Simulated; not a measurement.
# GaP under biaxial strain, [001] free

How do the gap, the valleys and the masses of GaP change in a film strained to its substrate, grown along [001]? The cell was relaxed beforehand at this level; its volume lies 0.1 % over that of the starting entry.

Main program and level: unnamed code; DFT r2SCAN, spin-orbit coupling, plane waves, PAW; PAW set soft_1.

## (1) The structure

The structure is cubic, space group F-43m (No. 216). Conventional cell: a = 5.451 Å, b = 5.451 Å, c = 5.451 Å, α = 90.00°, β = 90.00°, γ = 90.00°. Nearest to Ga lie 4 P at 2.36 Å. Nearest to P lie 4 Ga at 2.36 Å. Farther neighbours are not listed.

## (2) Tighter thresholds

The runs that follow take small differences, which need a base closer to rest than an ordinary relaxation gives.

input.yaml

```yaml
crystal:
  lattice:
    - [0.0, 2.72525, 2.72525]
    - [2.72525, 0.0, 2.72525]
    - [2.72525, 2.72525, 0.0]
  atoms:
    - { symbol: Ga, position: [0.0, 0.0, 0.0] }
    - { symbol: P, position: [0.75, 0.75, 0.75] }
kpoints:
  mp_grid: { grid: [8, 8, 8] }
hamiltonian:
  xc: r2scan
  pseudopotentials: { kind: paw_fr, paw: { folder: soft_1 } }
scf:
  occupations: { method: fixed }
output:
  forces: true
  stress: true
  eigenvalues: true
magnetization:
  noncollinear: true
  spin_orbit: true
relax:
  adjacent_minimum: "off"
  f_tol: 0.001
  max_steps: 60
  cell: { stress_tol: 0.01 }
```

On the command line:

```bash
$ dft run input.yaml --threads 4 --pin off --max-ram 9216MiB --backend cpu --events-out ev --progress --plain --runs-dir out
```

Numbers of over 12 decimals in the logs are rounded to 6 here.

What it wrote:

```text
Engine: dft, x86_64-unknown-linux-gnu
Pseudopotentials: kind: paw_fr
Pseudopotential: Ga, paw, valence charge 13, recommended cutoff 500 eV (meta_gga), soft_1/Ga.paw
Pseudopotential: P, paw, valence charge 5, recommended cutoff 500 eV (meta_gga), soft_1/P.paw
Functional definition: r2SCAN
  parameter k0 = 0.174
  parameter k1 = 0.065
  parameter a1 = 4.9479
[...]
F+E_penalty+E_count = -4547.77506793 eV   max|allowed force component| = 3.469e-17 eV/Å   (the final SCF, on the basis selected at the relaxed cell)
  cell:  # Å, volume = 40.5030 Å³
    - [0, 2.725749, 2.725749]
    - [2.725749, 0, 2.725749]
    - [2.725749, 2.725749, 0]
  atoms:
    - { symbol: Ga, position: [0, 0, 0] }
    - { symbol: P, position: [0.750000, 0.750000, 0.750000] }
[key lines of the parts left out:]
SCF converged after 5 iterations
Magnetization: |M| = 0.0000 μB,  M = (+0.0000, +0.0000, +0.0000) μB
Free energy (F): -4547.775068 eV
Fermi energy:    6.903408 eV
P = ⅓ Tr σ = 0.0001 GPa (0.001 kbar)
```

Run time: 32 s. Hardware: 4 threads of AMD EPYC (Zen 3), shared host; peak memory 0.66 GiB; 1.8 min of CPU time.

Little changed from the start: no atom moved by 0.005 Å and no cell edge by 0.1 %.

This step gave:

- free energy: -4547.7751 eV
- pressure: 5.38e-5 GPa
- energy per atom: -2273.8875 eV
- volume per atom: 20.25 Å³/atom
- VBM k: 0, 0, 0
- CBM k: 0, 0.375, 0.375
- gap on the ground-state mesh: 1.870 eV
- direct gap on the ground-state mesh: 2.336 eV

## (3) Cell, strain +0 %

A self-consistent run at this geometry gives its density, potential and energy.

The unstrained member of the series.

input.yaml, the sections that differ from step 2:

```yaml
crystal:
  lattice:
    - [0.0, 2.7257486376, 2.7257486376]
    - [2.7257486376, 0.0, 2.7257486376]
    - [2.7257486376, 2.7257486376, 0.0]
  atoms:
    - { symbol: Ga, position: [0.0, 0.0, 0.0] }
    - { symbol: P, position: [0.75, 0.75, 0.75] }
scf:
  occupations: { method: gaussian, width: 0.02 }
# kpoints, hamiltonian, output, magnetization: as in step 2
# relax: removed
```

What it wrote:

```text
[...]
Crystal: 2 atoms, lattice volume = 40.503 Å³
Basis set: ecut = 500 eV, 965 PW (Γ), exchange–correlation on 120×120×120 points (64 copies of the dense FFT grid, shifted against one another)
Bands: 26, of which v1, the nominal top of the filled ones, is band 18 counted from 1 (17 counted from 0)
[...]
k-point 0: bands = [... 14 lower, 6.9034, 6.9034, 6.9034, 6.9034, 9.2394, 9.2394, 10.9404, 10.9404, ... 4 higher]
  k-point 1: bands = [... 14 lower, 6.6090, 6.6090, 6.6643, 6.6681, 9.7679, 9.7679, 11.3561, 11.3561, ... 4 higher]
  k-point 2: bands = [... 14 lower, 6.1534, 6.1534, 6.2138, 6.2184, 9.4215, 9.4215, 11.8997, 11.8997, ... 4 higher]
  k-point 28: bands = [... 14 lower, 3.1578, 3.1751, 3.3135, 3.3621, 11.9078, 11.9112, 12.1583, 12.1849, ... 4 higher]
[key lines of the parts left out:]
SCF converged after 7 iterations
Magnetization: |M| = 0.0000 μB,  M = (+0.0000, +0.0000, +0.0000) μB
Free energy (F): -4547.775068 eV
Fermi energy:    7.838434 eV
P = ⅓ Tr σ = -0.0001 GPa (-0.001 kbar)
```

Run time: 8.2 s. Hardware: 4 threads; peak memory 0.63 GiB.

The pressure is 0.00 GPa.

The run ends at a pressure of 0.00 GPa.

## (4) Band edges, strain +0 %

The curvature is taken from levels at small steps around each extremum, in 13 directions and at two step lengths.

input.yaml, the sections that differ from step 3:

```yaml
scf:
  occupations: { method: gaussian, width: 0.01 }
  n_extra_bands: 16
output:
  eigenvalues: true
  eigenstates:
    kpoints:
      - [0.0, 0.426507556, 0.426507556]
      - [0.0, 0.429978087, 0.429978087]
      - [0.003470531, 0.426507556, 0.429978087]
      - [0.003470531, 0.429978087, 0.426507556]
      - [0.002454036, 0.428961592, 0.431415628]
      - [-0.002454036, 0.428961592, 0.426507556]
      - [0.002454036, 0.431415628, 0.428961592]
      - [-0.002454036, 0.426507556, 0.428961592]
      [... 204 more points cut here ...]
checkpoint:
  read: start.run
  write: ck
  compress: false
  write_wavefunctions: false
  write_every: 100000
# crystal, kpoints, hamiltonian, magnetization: as in step 3
```

What it wrote:

```text
[...]
Crystal: 2 atoms, lattice volume = 40.503 Å³
Basis set: ecut = 500 eV, 965 PW (Γ), exchange–correlation on 120×120×120 points (64 copies of the dense FFT grid, shifted against one another)
Bands: 34, of which v1, the nominal top of the filled ones, is band 18 counted from 1 (17 counted from 0)
Symmetry: 24 space group operations + 24 with time reversal
[...]
k-point 0: bands = [... 14 lower, 6.9034, 6.9034, 6.9034, 6.9034, 9.2395, 9.2395, 10.9404, 10.9404, ... 12 higher]
  k-point 1: bands = [... 14 lower, 6.6090, 6.6090, 6.6644, 6.6681, 9.7680, 9.7680, 11.3561, 11.3561, ... 12 higher]
  k-point 2: bands = [... 14 lower, 6.1534, 6.1534, 6.2139, 6.2184, 9.4215, 9.4215, 11.8998, 11.8998, ... 12 higher]
  k-point 28: bands = [... 14 lower, 3.1578, 3.1751, 3.3135, 3.3622, 11.9078, 11.9112, 12.1583, 12.1849, ... 12 higher]
[key lines of the parts left out:]
SCF converged after 3 iterations
Magnetization: |M| = 0.0000 μB,  M = (+0.0000, +0.0000, +0.0000) μB
Free energy (F): -4547.775068 eV
Fermi energy:    7.838549 eV
```

Elapsed: 36 s, on 4 threads; peak memory 0.73 GiB.

Principal masses from central differences at 0.008 and 0.03 1/Å; none where several bands meet, where no mass tensor could be fitted or where the gap at the point is too small for a parabola. Band extrema:

```tsv
band	point	k1	k2	k3	valleys in the zone	degeneracy	E - E_VBM (eV)	direct gap there (eV)	m1 (m_e)	m2 (m_e)	m3 (m_e)	DOS mass of one valley (m_e)	conductivity mass (m_e)	non-parabolicity (1/eV)
conduction	Γ-X	0	0.4265	0.4265	6	2	1.819	4.541	0.226	0.226	1.03	0.375	0.305	-
conduction	L	0	0	-0.5	4	2	2.017	3.181	0.139	0.139	1.7	0.321	0.201	-
conduction	Γ	0	0	0	1	2	2.336	2.336	0.132	0.132	0.132	0.132	0.132	-
valence	Γ	0	0	0	1	4	0	2.336	-	-	-	-	-	-
```

The gap is 1.819 eV.

## (5) Cell, strain -0.5 %

The strain in the plane is imposed. The free axis is adjusted in a few runs until its stress vanishes, with the ions relaxed where symmetry leaves them free; the last run is shown.

The cell differs from the one that the last finished run ended in (c 3.855 → 3.836 Å, γ 60.0 → 59.7°; other edges change by under 0.2 %).

input.yaml, the sections that differ from step 4:

```yaml
crystal:
  lattice:
    - [0.0, 2.7121198945, 2.7372234618]
    - [2.7121198945, 0.0, 2.7372234618]
    - [2.7121198945, 2.7121198945, 0.0]
  atoms:
    - { symbol: Ga, position: [0.0, 0.0, 0.0] }
    - { symbol: P, position: [0.75, 0.75, 0.75] }
scf:
  occupations: { method: gaussian, width: 0.02 }
output:
  forces: true
  stress: true
  eigenvalues: true
# kpoints, hamiltonian, magnetization: as in step 4
# checkpoint: removed
```

What it wrote:

```text
[...]
Crystal: 2 atoms, lattice volume = 40.268 Å³
Basis set: ecut = 500 eV, 973 PW (Γ), exchange–correlation on 120×120×120 points (64 copies of the dense FFT grid, shifted against one another)
Bands: 26, of which v1, the nominal top of the filled ones, is band 18 counted from 1 (17 counted from 0)
Symmetry: 8 space group operations + 8 with time reversal
[...]
k-point 0: bands = [... 14 lower, 6.9687, 6.9687, 6.9959, 6.9959, 9.3644, 9.3644, 11.0124, 11.0124, ... 4 higher]
  k-point 1: bands = [... 14 lower, 6.6729, 6.6732, 6.7445, 6.7478, 9.8748, 9.8750, 11.4261, 11.4354, ... 4 higher]
  k-point 2: bands = [... 14 lower, 6.2088, 6.2093, 6.2952, 6.2992, 9.5154, 9.5163, 11.9745, 11.9757, ... 4 higher]
  k-point 58: bands = [... 14 lower, 4.1605, 4.1605, 4.1835, 4.1835, 8.8948, 8.8948, 9.1035, 9.1035, ... 4 higher]
[key lines of the parts left out:]
SCF converged after 7 iterations
Magnetization: |M| = 0.0000 μB,  M = (+0.0000, +0.0000, +0.0000) μB
Free energy (F): -4547.774100 eV
Fermi energy:    7.902772 eV
P = ⅓ Tr σ = 0.5164 GPa (5.164 kbar)
```

Run time: 14 s. Hardware: 4 threads; peak memory 0.69 GiB.

With a free strain of +0.42 %, built into this cell, the stress on the free axis is gone.

## (6) Band edges, strain -0.5 %

input.yaml, the sections that differ from step 5:

```yaml
scf:
  occupations: { method: gaussian, width: 0.01 }
  n_extra_bands: 16
output:
  eigenvalues: true
  eigenstates:
    kpoints:
      - [0.0, 0.426225174, 0.426225174]
      - [0.0, 0.429678353, 0.429678353]
      - [0.003453178, 0.426225174, 0.429678353]
      - [0.003485141, 0.429710315, 0.426225174]
      - [0.002441766, 0.42866694, 0.431108706]
      - [-0.002441766, 0.42866694, 0.426225174]
      - [0.002464367, 0.431131307, 0.42866694]
      - [-0.002464367, 0.426202573, 0.42866694]
      [... 257 more points cut here ...]
checkpoint:
  read: start.run
  write: ck
  compress: false
  write_wavefunctions: false
  write_every: 100000
# crystal, kpoints, hamiltonian, magnetization: as in step 5
```

What it wrote:

```text
[...]
Crystal: 2 atoms, lattice volume = 40.268 Å³
Basis set: ecut = 500 eV, 973 PW (Γ), exchange–correlation on 120×120×120 points (64 copies of the dense FFT grid, shifted against one another)
Bands: 34, of which v1, the nominal top of the filled ones, is band 18 counted from 1 (17 counted from 0)
Symmetry: 8 space group operations + 8 with time reversal
[...]
k-point 0: bands = [... 14 lower, 6.9688, 6.9688, 6.9960, 6.9960, 9.3644, 9.3644, 11.0124, 11.0124, ... 12 higher]
  k-point 1: bands = [... 14 lower, 6.6729, 6.6733, 6.7445, 6.7479, 9.8748, 9.8751, 11.4261, 11.4354, ... 12 higher]
  k-point 2: bands = [... 14 lower, 6.2088, 6.2093, 6.2953, 6.2993, 9.5154, 9.5163, 11.9745, 11.9757, ... 12 higher]
  k-point 58: bands = [... 14 lower, 4.1605, 4.1605, 4.1836, 4.1836, 8.8948, 8.8948, 9.1035, 9.1035, ... 12 higher]
[key lines of the parts left out:]
SCF converged after 3 iterations
Magnetization: |M| = 0.0000 μB,  M = (+0.0000, +0.0000, +0.0000) μB
Free energy (F): -4547.774100 eV
Fermi energy:    7.902905 eV
```

Wall time 55 s (4 threads); peak memory 0.8 GiB.

Principal masses from central differences at 0.008 and 0.03 1/Å; none where several bands meet, where no mass tensor could be fitted or where the gap at the point is too small for a parabola; none for the valence maximum, since another band lies close below it and the curvature changes within a few kT or between the two step lengths. Band extrema:

```tsv
band	point	k1	k2	k3	valleys in the zone	degeneracy	E - E_VBM (eV)	direct gap there (eV)	m1 (m_e)	m2 (m_e)	m3 (m_e)	DOS mass of one valley (m_e)	conductivity mass (m_e)	non-parabolicity (1/eV)
conduction	Γ-X	0	0.4262	0.4262	4	2	1.763	4.542	0.225	0.226	1.02	0.373	0.305	-
conduction	Γ-X	0.4294	0.4294	0	2	2	1.847	4.572	0.225	0.225	1.09	0.381	0.306	-
conduction	L	0	0.5	0	4	2	2.015	3.188	0.136	0.144	1.76	0.326	0.202	-
conduction	Γ	0	0	0	1	2	2.369	2.369	0.134	0.134	0.134	0.134	0.134	-
valence	Γ	0	0	0	1	2	0	2.369	-	-	-	-	-	-
```

The gap is 1.763 eV, -56 meV against the first member of the series.

## (7) Cell, strain +0.5 %

The cell differs from the one that the last finished run ended in (c 3.836 → 3.874 Å, α 60.2 → 59.8°, β 60.2 → 59.8°, γ 59.7 → 60.3°; other edges change by under 0.2 %).

input.yaml, the sections that differ from step 6:

```yaml
crystal:
  lattice:
    - [0.0, 2.7393773808, 2.7142738135]
    - [2.7393773808, 0.0, 2.7142738135]
    - [2.7393773808, 2.7393773808, 0.0]
  atoms:
    - { symbol: Ga, position: [0.0, 0.0, 0.0] }
    - { symbol: P, position: [0.75, 0.75, 0.75] }
scf:
  occupations: { method: gaussian, width: 0.02 }
output:
  forces: true
  stress: true
  eigenvalues: true
# kpoints, hamiltonian, magnetization: as in step 6
# checkpoint: removed
```

What it wrote:

```text
[...]
Crystal: 2 atoms, lattice volume = 40.737 Å³
Basis set: ecut = 500 eV, 1005 PW (Γ), exchange–correlation on 120×120×120 points (64 copies of the dense FFT grid, shifted against one another)
Bands: 26, of which v1, the nominal top of the filled ones, is band 18 counted from 1 (17 counted from 0)
Symmetry: 8 space group operations + 8 with time reversal
[...]
k-point 0: bands = [... 14 lower, 6.8129, 6.8129, 6.8544, 6.8544, 9.1151, 9.1151, 10.8694, 10.8694, ... 4 higher]
  k-point 1: bands = [... 14 lower, 6.5309, 6.5313, 6.6016, 6.6049, 9.6614, 9.6616, 11.2757, 11.2868, ... 4 higher]
  k-point 2: bands = [... 14 lower, 6.0741, 6.0748, 6.1591, 6.1631, 9.3260, 9.3268, 11.8222, 11.8232, ... 4 higher]
  k-point 58: bands = [... 14 lower, 3.9675, 3.9675, 3.9905, 3.9905, 8.6812, 8.6812, 8.8429, 8.8429, ... 4 higher]
[key lines of the parts left out:]
SCF converged after 7 iterations
Magnetization: |M| = 0.0000 μB,  M = (+0.0000, +0.0000, +0.0000) μB
Free energy (F): -4547.774129 eV
Fermi energy:    7.752894 eV
P = ⅓ Tr σ = -0.5012 GPa (-5.012 kbar)
```

The job ended after 13 s (4 threads; peak memory 0.69 GiB).

With a free strain of -0.42 %, built into this cell, the stress on the free axis is gone.

## (8) Band edges, strain +0.5 %

input.yaml, the sections that differ from step 7:

```yaml
scf:
  occupations: { method: gaussian, width: 0.01 }
  n_extra_bands: 16
output:
  eigenvalues: true
  eigenstates:
    kpoints:
      - [0.0, 0.427320382, 0.427320382]
      - [0.0, 0.430808266, 0.430808266]
      - [0.003487884, 0.427320382, 0.430808266]
      - [0.003455921, 0.430776303, 0.427320382]
      - [0.002466306, 0.429786688, 0.432252994]
      - [-0.002466306, 0.429786688, 0.427320382]
      - [0.002443705, 0.432230393, 0.429786688]
      - [-0.002443705, 0.427342983, 0.429786688]
      [... 257 more points cut here ...]
checkpoint:
  read: start.run
  write: ck
  compress: false
  write_wavefunctions: false
  write_every: 100000
# crystal, kpoints, hamiltonian, magnetization: as in step 7
```

What it wrote:

```text
[...]
Crystal: 2 atoms, lattice volume = 40.737 Å³
Basis set: ecut = 500 eV, 1005 PW (Γ), exchange–correlation on 120×120×120 points (64 copies of the dense FFT grid, shifted against one another)
Bands: 34, of which v1, the nominal top of the filled ones, is band 18 counted from 1 (17 counted from 0)
Symmetry: 8 space group operations + 8 with time reversal
[...]
k-point 0: bands = [... 14 lower, 6.8129, 6.8129, 6.8545, 6.8545, 9.1152, 9.1152, 10.8694, 10.8694, ... 12 higher]
  k-point 1: bands = [... 14 lower, 6.5310, 6.5314, 6.6017, 6.6050, 9.6614, 9.6616, 11.2757, 11.2868, ... 12 higher]
  k-point 2: bands = [... 14 lower, 6.0741, 6.0748, 6.1592, 6.1631, 9.3260, 9.3268, 11.8223, 11.8232, ... 12 higher]
  k-point 58: bands = [... 14 lower, 3.9676, 3.9676, 3.9905, 3.9905, 8.6812, 8.6812, 8.8429, 8.8429, ... 12 higher]
[key lines of the parts left out:]
SCF converged after 3 iterations
Magnetization: |M| = 0.0000 μB,  M = (+0.0000, +0.0000, +0.0000) μB
Free energy (F): -4547.774129 eV
Fermi energy:    7.752983 eV
```

Elapsed: 55 s, on 4 threads; peak memory 0.8 GiB; 3.5 min of CPU time.

Principal masses from central differences at 0.008 and 0.03 1/Å; none where several bands meet, where no mass tensor could be fitted or where the gap at the point is too small for a parabola; none for the valence maximum, since another band lies close below it and the curvature changes within a few kT or between the two step lengths. Band extrema:

```tsv
band	point	k1	k2	k3	valleys in the zone	degeneracy	E - E_VBM (eV)	direct gap there (eV)	m1 (m_e)	m2 (m_e)	m3 (m_e)	DOS mass of one valley (m_e)	conductivity mass (m_e)	non-parabolicity (1/eV)
conduction	Γ-X	0	0.4273	0.4273	4	2	1.833	4.537	0.226	0.227	1.05	0.377	0.306	-
conduction	Γ-X	0.4244	0.4244	0	2	2	1.749	4.511	0.225	0.225	0.973	0.367	0.303	-
conduction	L	0	0.5	0	4	2	1.972	3.133	0.136	0.143	1.77	0.325	0.202	-
conduction	Γ	0	0	0	1	2	2.261	2.261	0.129	0.129	0.13	0.13	0.13	-
valence	Γ	0	0	0	1	2	0	2.261	-	-	-	-	-	-
```

The gap is 1.749 eV, -70 meV against the first member of the series.

## (9) Cell, strain -1 %

The cell differs from the one that the last finished run ended in (c 3.874 → 3.816 Å, α 59.8 → 60.3°, β 59.8 → 60.3°, γ 60.3 → 59.4°; other edges change by under 0.2 %).

input.yaml, the sections that differ from step 8:

```yaml
crystal:
  lattice:
    - [0.0, 2.6984911513, 2.7486982859]
    - [2.6984911513, 0.0, 2.7486982859]
    - [2.6984911513, 2.6984911513, 0.0]
  atoms:
    - { symbol: Ga, position: [0.0, 0.0, 0.0] }
    - { symbol: P, position: [0.75, 0.75, 0.75] }
scf:
  occupations: { method: gaussian, width: 0.02 }
output:
  forces: true
  stress: true
  eigenvalues: true
# kpoints, hamiltonian, magnetization: as in step 8
# checkpoint: removed
```

What it wrote:

```text
[...]
Crystal: 2 atoms, lattice volume = 40.031 Å³
Basis set: ecut = 500 eV, 975 PW (Γ), exchange–correlation on 120×120×120 points (64 copies of the dense FFT grid, shifted against one another)
Bands: 26, of which v1, the nominal top of the filled ones, is band 18 counted from 1 (17 counted from 0)
Symmetry: 8 space group operations + 8 with time reversal
[...]
k-point 0: bands = [... 14 lower, 7.0517, 7.0517, 7.0906, 7.0906, 9.4900, 9.4900, 11.0856, 11.0856, ... 4 higher]
  k-point 1: bands = [... 14 lower, 6.7289, 6.7297, 6.8359, 6.8388, 9.9821, 9.9826, 11.4972, 11.5144, ... 4 higher]
  k-point 2: bands = [... 14 lower, 6.2523, 6.2534, 6.3915, 6.3949, 9.6084, 9.6102, 12.0480, 12.0504, ... 4 higher]
  k-point 58: bands = [... 14 lower, 4.2603, 4.2603, 4.2835, 4.2835, 9.0058, 9.0058, 9.2365, 9.2365, ... 4 higher]
[key lines of the parts left out:]
SCF converged after 7 iterations
Magnetization: |M| = 0.0000 μB,  M = (+0.0000, +0.0000, +0.0000) μB
Free energy (F): -4547.771155 eV
Fermi energy:    7.968961 eV
P = ⅓ Tr σ = 1.0488 GPa (10.488 kbar)
```

Run time: 15 s. Hardware: 4 threads; peak memory 0.68 GiB; 50 s of CPU time.

With a free strain of +0.84 %, built into this cell, the stress on the free axis is gone.

[end of part 1 of 3]

[Launcher and loader lines and one remark on files are left out of these logs.]

[Logs are printed without paths, hosts, clocks, repeated set-up lines and the standing remarks that a program may print on its own settings, such as how far it seeks lower states.]

[Hosts, paths, dates, database ids (printed as entryN), source tags and the programs' standing remarks are cut or masked in the printed files.]
